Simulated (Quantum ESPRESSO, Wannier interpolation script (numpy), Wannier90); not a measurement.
# AlCo: intrinsic spin Hall effect, part 2 of 2

How well does AlCo turn a charge current into a spin current?

Quantum ESPRESSO and Wannier90; PBE, plane waves, spinors with spin–orbit coupling; Wannier interpolation.

So far. Step 2 (SCF on spinors): The run, held to time reversal, converged; its Fermi energy lies at 15.20 eV on this program's zero.

**7. Check of the interpolation**

Level of this step: PBE plane-wave DFT on spinors with spin-orbit coupling, PseudoDojo norm-conserving fully relativistic potentials; Wannier interpolation (Wannier90).

Before any sum the model is held against the path.

Contents of w.win:

```
(the same file with)
geninterp = true
```

On the command line:

```
> OMP_NUM_THREADS=1 postw90.x w > geninterp.out
```

The log of the run:

```text
[excerpt: banners, tables of k-points and intermediate centres left out]
                                    SYSTEM
                                    ------
                              Lattice Vectors (Ang)
                    a_1     2.819403   0.000000   0.000000
                    a_2     0.000000   2.819403   0.000000
                    a_3     0.000000   0.000000   2.819403
                   Unit Cell Volume:      22.41153  (Ang^3)
                        Reciprocal-Space Vectors (Ang^-1)
                    b_1     2.228552   0.000000   0.000000
                    b_2     0.000000   2.228552   0.000000
                    b_3     0.000000   0.000000   2.228552
 *----------------------------------------------------------------------------*
 |   Site       Fractional Coordinate          Cartesian Coordinate (Ang)     |
 +----------------------------------------------------------------------------+
 | al   1   0.00000   0.00000   0.00000   |    0.00000   0.00000   0.00000    |
 | co   1   0.50000   0.50000   0.50000   |    1.40970   1.40970   1.40970    |
 *----------------------------------------------------------------------------*
 *-------------------------------- POSTW90 -----------------------------------*
 |  Number of Wannier Functions               :                26             |
 |  Number of electrons per state             :                 1             |
 |  Scissor shift applied to conduction bands :             0.000             |
 |  Number of valence bands                   :       not defined             |
 |  Fermi energy (eV)                         :             0.000             |
 |  Output verbosity (1=low, 5=high)          :                 1             |
 |  Timing Level (1=low, 5=high)              :                 1             |
[... cut ...]
 |  Global interpolation k-points defined     :                 F             |
 *----------------------------------------------------------------------------*
 *----------------------------------------------------------------------------*
 *------------------------Generic Band Interpolation--------------------------*
 |  Compute Properties at given k-points      :                 T             |
 |  Calculate band gradients                  :                 F             |
 |  Write data into a single file             :                 T             |
 *----------------------------------------------------------------------------*
 *---------------------------------- K-MESH ----------------------------------*
 +----------------------------------------------------------------------------+
 |                    Distance to Nearest-Neighbour Shells                    |
 |                    ------------------------------------                    |
 |          Shell             Distance (Ang^-1)          Multiplicity         |
 |          -----             -----------------          ------------         |
 +----------------------------------------------------------------------------+
 | The b-vectors are chosen automatically                                     |
 | The following shells are used:                       1                     |
 +----------------------------------------------------------------------------+
 |                        Shell   # Nearest-Neighbours                        |
 |                        -----   --------------------                        |
 |                          1               6                                 |
 +----------------------------------------------------------------------------+
 | Completeness relation is fully satisfied [Eq. (B1), PRB 56, 12847 (1997)]  |
 +----------------------------------------------------------------------------+
 |                  b_k Vectors (Ang^-1) and Weights (Ang^2)                  |
 |                  ----------------------------------------                  |
 |            No.         b_k(x)      b_k(y)      b_k(z)        w_b           |
 |            ---        --------------------------------     --------        |
 +----------------------------------------------------------------------------+
 |                           b_k Directions (Ang^-1)                          |
 |                           -----------------------                          |
 |            No.           x           y           z                         |
 |            ---        --------------------------------                     |
 +----------------------------------------------------------------------------+
 Reading restart information from file w.chk :
 written on   at 02:15:28 ... done
 *---------------------------------------------------------------------------*
 |                      Generic Band Interpolation routines                  |
 *---------------------------------------------------------------------------*
 |                                All done.                                  |
 *---------------------------------------------------------------------------*
 *===========================================================================*
 *===========================================================================*
 All done: postw90 exiting
```

Wannier model against the run's bands. Electronic bands along the path, in eV, zero at the Fermi level; # counts the bands kept:

| point | #7 | #8 | #9 | #10 | #11 | #12 | #13 | #14 |
| --- | --- | --- | --- | --- | --- | --- | --- | --- |
| Γ | -0.83 | -0.83 | -0.83 | -0.83 | -0.72 | -0.72 | 6.09 | 6.09 |
| halfway | -1.33 | -1.33 | -1.26 | -1.26 | -0.73 | -0.73 | 1.51 | 1.51 |
| X | -1.75 | -1.75 | -1.68 | -1.68 | -0.67 | -0.67 | 0.27 | 0.27 |
| halfway | -2.13 | -2.13 | -1.61 | -1.61 | -1.11 | -1.11 | 0.18 | 0.18 |
| M | -2.66 | -2.66 | -1.53 | -1.53 | -1.46 | -1.46 | -0.22 | -0.22 |
| halfway | -1.81 | -1.81 | -1.26 | -1.26 | -1.14 | -1.14 | 1.76 | 1.76 |
| Γ | -0.83 | -0.83 | -0.83 | -0.83 | -0.72 | -0.72 | 6.09 | 6.09 |
| halfway | -1.78 | -1.78 | -1.59 | -1.59 | -1.56 | -1.56 | 3.78 | 3.78 |
| R | -0.22 | -0.22 | -0.22 | -0.22 | 1.94 | 1.94 | 2.13 | 2.13 |
| halfway | -1.80 | -1.80 | -1.52 | -1.52 | -0.66 | -0.66 | 0.27 | 0.27 |
| X | -1.75 | -1.75 | -1.68 | -1.68 | -0.67 | -0.67 | 0.27 | 0.27 |

The same for DFT:

| point | #7 | #8 | #9 | #10 | #11 | #12 | #13 | #14 |
| --- | --- | --- | --- | --- | --- | --- | --- | --- |
| Γ | -0.83 | -0.83 | -0.83 | -0.83 | -0.72 | -0.72 | 6.09 | 6.09 |
| X | -1.75 | -1.75 | -1.68 | -1.68 | -0.67 | -0.67 | 0.24 | 0.24 |
| M | -2.67 | -2.67 | -1.53 | -1.53 | -1.47 | -1.47 | -0.21 | -0.21 |
| Γ | -0.83 | -0.83 | -0.83 | -0.83 | -0.72 | -0.72 | 6.09 | 6.09 |
| R | -0.17 | -0.17 | -0.17 | -0.17 | 2.33 | 2.33 | 2.49 | 2.49 |
| X | -1.75 | -1.75 | -1.68 | -1.68 | -0.67 | -0.67 | 0.24 | 0.24 |

Numbers from this step:

```yaml
miss_along_the_path_near_the_fermi_energy_r_m_s: 0.0312 eV
miss_along_the_path_near_the_fermi_energy_largest: 0.2029 eV
```

**8. Sums over the zone**

The spin Berry curvature peaks sharply where spin–orbit coupling splits states near the Fermi energy, so the sum is repeated on finer meshes, and a temperature smooths the occupation step.

A script takes Wannier90's subspace and gauge as they are, with no iterations of its own, and reads the exact spin matrices. Pairs of states closer than 0.02 eV are damped in the spin and orbital sums (the key broadening serves the optics alone). Meshes are rounded to multiples of the Wannier mesh, and the results are averaged over the point group, which imposes its zeros and equalities. The key l_leaves_out drops the listed p shells from the orbital operator. 

Contents of berry.in:

```
seed = w
model = wannier90
reduce_mesh = true
fermi_energy = 15.20491
temperature = 300
threads = 4
electrons = 12
meshes = 35 35 35  75 75 75  110 110 110
outer_window = 3.76 55.47
frozen_window = 3.76 18.2
l_leaves_out = 4  # p shells of the metals
broadening = 0.05
```

On the command line:

```
> python berry.py berry.in
```

The log of the run:

```text
Wannier interpolation of Berry-phase quantities

 bands 54, functions 26, k-points 125 (5 5 5), neighbours 6
 states in the outer window: 46 to 52; frozen: 12 to 16
 subspace: Omega_I = 17.4546 A^2 [...]; least singular value of the projections 3.52e-01; [...]; share on the trial orbitals 0.9707
 total spread 30.6450 A^2
   n      centre (A)                     spread (A^2)
   1    0.0000    0.0000    0.0000     1.4807
   2    0.0000    0.0000    0.0000     1.4807
   3    0.0000    0.0000    0.0000     1.4555
   4    0.0000    0.0000    0.0000     1.4555
   5    0.0000    0.0000    0.0000     1.4555
   6    0.0000    0.0000    0.0000     1.4555
[...]
sums are averaged over 96 operations of the point group (48 with time reversal)
 Fermi level of the model for 12 electrons at 300 K: 15.2578 eV (+53 meV from the typed one)
 model ready after 3 s

 anomalous Hall conductivity at the Fermi level (S/cm)
   mesh            T = 0: yz          zx          xy    |  T: yz          zx          xy       seconds   points summed
   35   35   35          0.0         0.0         0.0  |         0.0         0.0         0.0      10.8     42875
   75   75   75          0.0         0.0         0.0  |         0.0         0.0         0.0       3.9     15000
  110  110  110          0.0         0.0         0.0  |         0.0         0.0         0.0      11.4     45500
 mesh 35 35 35: spin Hall z:xy x:yz y:zx      77.8      77.8      77.8; orbital     939.2     939.2     939.2; Nernst   0.000   0.000   0.000
 mesh 75 75 75: spin Hall z:xy x:yz y:zx      78.2      78.2      78.2; orbital     939.8     939.8     939.8; Nernst   0.000   0.000   0.000
 mesh 110 110 110: spin Hall z:xy x:yz y:zx      77.8      77.8      77.8; orbital     940.3     940.3     940.3; Nernst   0.000   0.000   0.000
 largest part removed by the averaging on the shifted mesh 35 35 35 (noise of model and mesh): ahc 0, shc 12, ohc 13

 at the Fermi level, T = 300 K: states below 12.000, density of states 0.645 /eV a cell
[...]
plasma energies xx yy zz (eV):    3.924    3.924    3.924
[...]
spin Hall conductivity ((hbar/e) S/cm); rows current, columns field
   x         0.0        0.0        0.0
             0.0        0.0       77.8
             0.0      -77.8        0.0
   y         0.0        0.0      -77.8
             0.0        0.0        0.0
            77.8        0.0        0.0
   z         0.0       77.8        0.0
           -77.8        0.0        0.0
             0.0        0.0        0.0
 orbital (atom-centred) Hall conductivity ((hbar/e) S/cm); rows current, columns field
   x         0.0        0.0        0.0
             0.0        0.0      940.3
             0.0     -940.3        0.0
   y         0.0        0.0     -940.3
             0.0        0.0        0.0
           940.3        0.0        0.0
   z         0.0      940.3        0.0
          -940.3        0.0        0.0
             0.0        0.0        0.0
[...]
done after 30 s
```

It took 30 s on 4 threads; peak memory 0.38 GiB; 1.9 min of CPU time.

Counting electrons on the dense mesh moves the Fermi energy by +53 meV from the typed one; the mesh and smearing of the self-consistent run and the miss of the model all enter. All sums of the script use the moved value.

The model follows the run's bands within 1.5 eV of the Fermi energy to 31 meV r.m.s. and 203 meV at worst, inside the 50 and 400 meV that were set as limits.

On the meshes from coarse to fine the spin Hall component z:xy at 300 K reads 78, 78 and 78 (hbar/e) S/cm. The last step changes it by under 1 %, so at the Fermi energy the sum has settled for this model.

T = 300 K, mesh [110, 110, 110]. Spin Hall conductivity, z:xy = x:yz = y:zx against shift of the Fermi energy, zero at the neutral filling:

| shift of the Fermi energy (eV) | spin Hall conductivity, z:xy = x:yz = y:zx ((hbar/e) S/cm) |
| --- | --- |
| -1.50 | -561 |
| -1.40 | -317 |
| -1.30 | -128 |
| -1.20 | 209 |
| -1.10 | 271 |
| -1.00 | 226 |
| -0.90 | 178 |
| -0.80 | 112 |
| -0.65 | 71.6 |
| -0.55 | 65.2 |
| -0.45 | 70.2 |
| -0.35 | 96.3 |
| -0.25 | 139 |
| -0.15 | 116 |
| -0.05 | 87.5 |
| 0.00 | 77.8 |
| 0.05 | 70.5 |
| 0.15 | 61.7 |
| 0.25 | 60.3 |
| 0.35 | 68.9 |
| 0.45 | 122 |
| 0.55 | 186 |
| 0.65 | 129 |
| 0.80 | 100 |
| 0.90 | 92.2 |
| 1.00 | 85.4 |
| 1.10 | 78.8 |
| 1.20 | 71.9 |
| 1.30 | 64.4 |
| 1.40 | 56 |
| 1.50 | 45.8 |

Lorentzian half width 0.05 eV; sound only where both levels lie in the frozen window. The interband conductivity, Re xx = Re yy = Re zz by photon energy:

| photon energy (eV) | interband conductivity, Re xx = Re yy = Re zz (S/cm) |
| --- | --- |
| 0.000 | 403 |
| 0.200 | 836 |
| 0.400 | 2239 |
| 0.600 | 3027 |
| 0.800 | 3466 |
| 1.000 | 3700 |
| 1.200 | 4022 |
| 1.400 | 4588 |
| 1.600 | 4493 |
| 1.800 | 4121 |
| 2.000 | 3765 |
| 2.200 | 3954 |
| 2.400 | 4235 |
| 2.600 | 3502 |
| 2.800 | 2949 |
| 3.000 | 2516 |
| 3.200 | 2126 |
| 3.400 | 1826 |
| 3.600 | 1714 |
| 3.800 | 1755 |
| 4.000 | 1873 |
| 4.200 | 2200 |
| 4.400 | 2813 |
| 4.600 | 3602 |
| 4.800 | 5693 |
| 5.000 | 11827 |
| 5.200 | 8056 |
| 5.400 | 6298 |
| 5.600 | 5413 |
| 5.800 | 4813 |
| 6.000 | 4151 |

**9. Spin Hall conductivity by postw90**

postw90 gives one component by its own formula, as a check of size and sign.

Contents of w.win:

```
(the same file with)
berry = true
berry_task = shc
shc_method = qiao
berry_kmesh = 20 20 20
shc_alpha = 1
shc_beta = 2
shc_gamma = 3
kubo_adpt_smr = false
kubo_smr_fixed_en_width = 0.1
fermi_energy_min = 14.2049
fermi_energy_max = 16.2049
fermi_energy_step = 0.1
```

On the command line:

```
> OMP_NUM_THREADS=1 mpirun -n 4 postw90.x w > shc.out
```

The log of the run:

```text
[excerpt: banners, tables of k-points and intermediate centres left out]
                                    SYSTEM
                                    ------
                              Lattice Vectors (Ang)
                    a_1     2.819403   0.000000   0.000000
                    a_2     0.000000   2.819403   0.000000
                    a_3     0.000000   0.000000   2.819403
                   Unit Cell Volume:      22.41153  (Ang^3)
                        Reciprocal-Space Vectors (Ang^-1)
                    b_1     2.228552   0.000000   0.000000
                    b_2     0.000000   2.228552   0.000000
                    b_3     0.000000   0.000000   2.228552
 *----------------------------------------------------------------------------*
 |   Site       Fractional Coordinate          Cartesian Coordinate (Ang)     |
 +----------------------------------------------------------------------------+
 | al   1   0.00000   0.00000   0.00000   |    0.00000   0.00000   0.00000    |
 | co   1   0.50000   0.50000   0.50000   |    1.40970   1.40970   1.40970    |
 *----------------------------------------------------------------------------*
 *-------------------------------- POSTW90 -----------------------------------*
 |  Number of Wannier Functions               :                26             |
 |  Number of electrons per state             :                 1             |
 |  Scissor shift applied to conduction bands :             0.000             |
 |  Number of valence bands                   :       not defined             |
 |  Fermi energy     :      21 steps from   14.205 to   16.205 eV             |
 |  Output verbosity (1=low, 5=high)          :                 1             |
 |  Timing Level (1=low, 5=high)              :                 1             |
[... cut ...]
 +----------------------------------------------------------------------------+
 | Completeness relation is fully satisfied [Eq. (B1), PRB 56, 12847 (1997)]  |
 +----------------------------------------------------------------------------+
 |                  b_k Vectors (Ang^-1) and Weights (Ang^2)                  |
 |                  ----------------------------------------                  |
 |            No.         b_k(x)      b_k(y)      b_k(z)        w_b           |
 |            ---        --------------------------------     --------        |
 +----------------------------------------------------------------------------+
 |                           b_k Directions (Ang^-1)                          |
 |                           -----------------------                          |
 |            No.           x           y           z                         |
 |            ---        --------------------------------                     |
 +----------------------------------------------------------------------------+
 Reading restart information from file w.chk :
 written on   at 02:15:28 ... done
 Reading overlaps from w.mmn in get_AA_R
 Reading spin matrices from w.spn in get_SS_R : Created
 Reading spin matrices from w.spn in get_SHC_R : Created
 Reading overlaps from w.mmn in get_SHC_R
 Properties calculated in module  b e r r y
   * Spin Hall Conductivity
     Qiao's SHC (Phys.Rev.B 98.214402)
     Fermi energy scan
 Calculation started
   k-points       wall      diff
 Interpolation grid: 20 20 20
 Using fixed smearing
       fixed smearing width    0.100 eV
 Output data files related to Spin Hall conductivity:
   * w-shc-fermiscan.dat
 All done: postw90 exiting
```

T = 0 K, mesh [20, 20, 20]. Spin Hall conductivity, z:xy against shift of the Fermi energy, zero at the Fermi energy typed for the model:

| shift of the Fermi energy (eV) | spin Hall conductivity, z:xy ((hbar/e) S/cm) |
| --- | --- |
| -1.000 | 170 |
| -0.900 | 118 |
| -0.800 | 166 |
| -0.700 | 93.4 |
| -0.600 | 114 |
| -0.500 | 90.5 |
| -0.400 | 102 |
| -0.300 | -98.4 |
| -0.200 | 298 |
| -0.100 | 96.4 |
| 0.000 | 89.8 |
| 0.100 | 80.9 |
| 0.200 | 10.2 |
| 0.300 | 51.2 |
| 0.400 | 54.8 |
| 0.500 | 44.2 |
| 0.600 | 122 |
| 0.700 | 31.5 |
| 0.800 | 244 |
| 0.900 | 25.9 |
| 1.000 | 254 |

The scan is centred on the Fermi energy typed for the model. At zero temperature and on this coarse mesh it is a rough check: at zero shift it gives 89.8, and the dense sum at 300 K gave 77.8 for this component, at a Fermi energy moved by +53 meV. The two also damp close pairs of states differently (0.1 and 0.02 eV), which matters where spin–orbit splittings are that small.

**10. Size in conductance quanta**

The volume an atom is 11.21 Å³, and its cube root, d = 2.24 Å, serves as a length scale. One conductance quantum over that length gives (e²/h)/d = 3.874×10⁻⁵ S / 2.24×10⁻⁸ cm = 1729 S/cm. The computed 78 (ħ/e) × S/cm is 0.05 of that. For a sample with a resistivity of 50 μΩ cm (σ = 2×10⁴ S/cm, a value assumed for the example) the spin Hall angle, θ = (2e/ħ) σ_s/σ, would be 2 × 78/20000 = 0.78 %; authors who leave out the factor 2 quote half of that.

**11. What came out**

```json
{"spin Hall conductivity z:xy (spin:current,field) at 300 K": "78 (hbar/e) S/cm", "Wannier functions": "26, miss along the path 31 meV r.m.s. near the Fermi energy"}
```

**Reading.** The spin Hall conductivity z:xy is 78 (hbar/e) S/cm, a small value. Only the intrinsic part is computed; wherever there are carriers, scattering adds side-jump and skew parts of either sign. The cell comes from a database of computed structures and need not be a phase that has been made.

[Logs and program files are shortened in this print: banners, set-up blocks, solver, clock and traceback lines can be left out without a mark of their own.]

[Logs are printed without paths, hosts, clocks, repeated set-up lines and the standing remarks that a program may print on its own settings, such as how far it seeks lower states.]

[Hosts, paths, dates, database ids (printed as entryN), source tags and the programs' standing remarks are cut or masked in the printed files.]

[Where a cell is said to come from a database of computed structures, the database is the Materials Project.]

[Lattice constants of own cells that a recipe calls measured were typed without a cited source.]

[This study's Quantum ESPRESSO runs used version 7.5.]
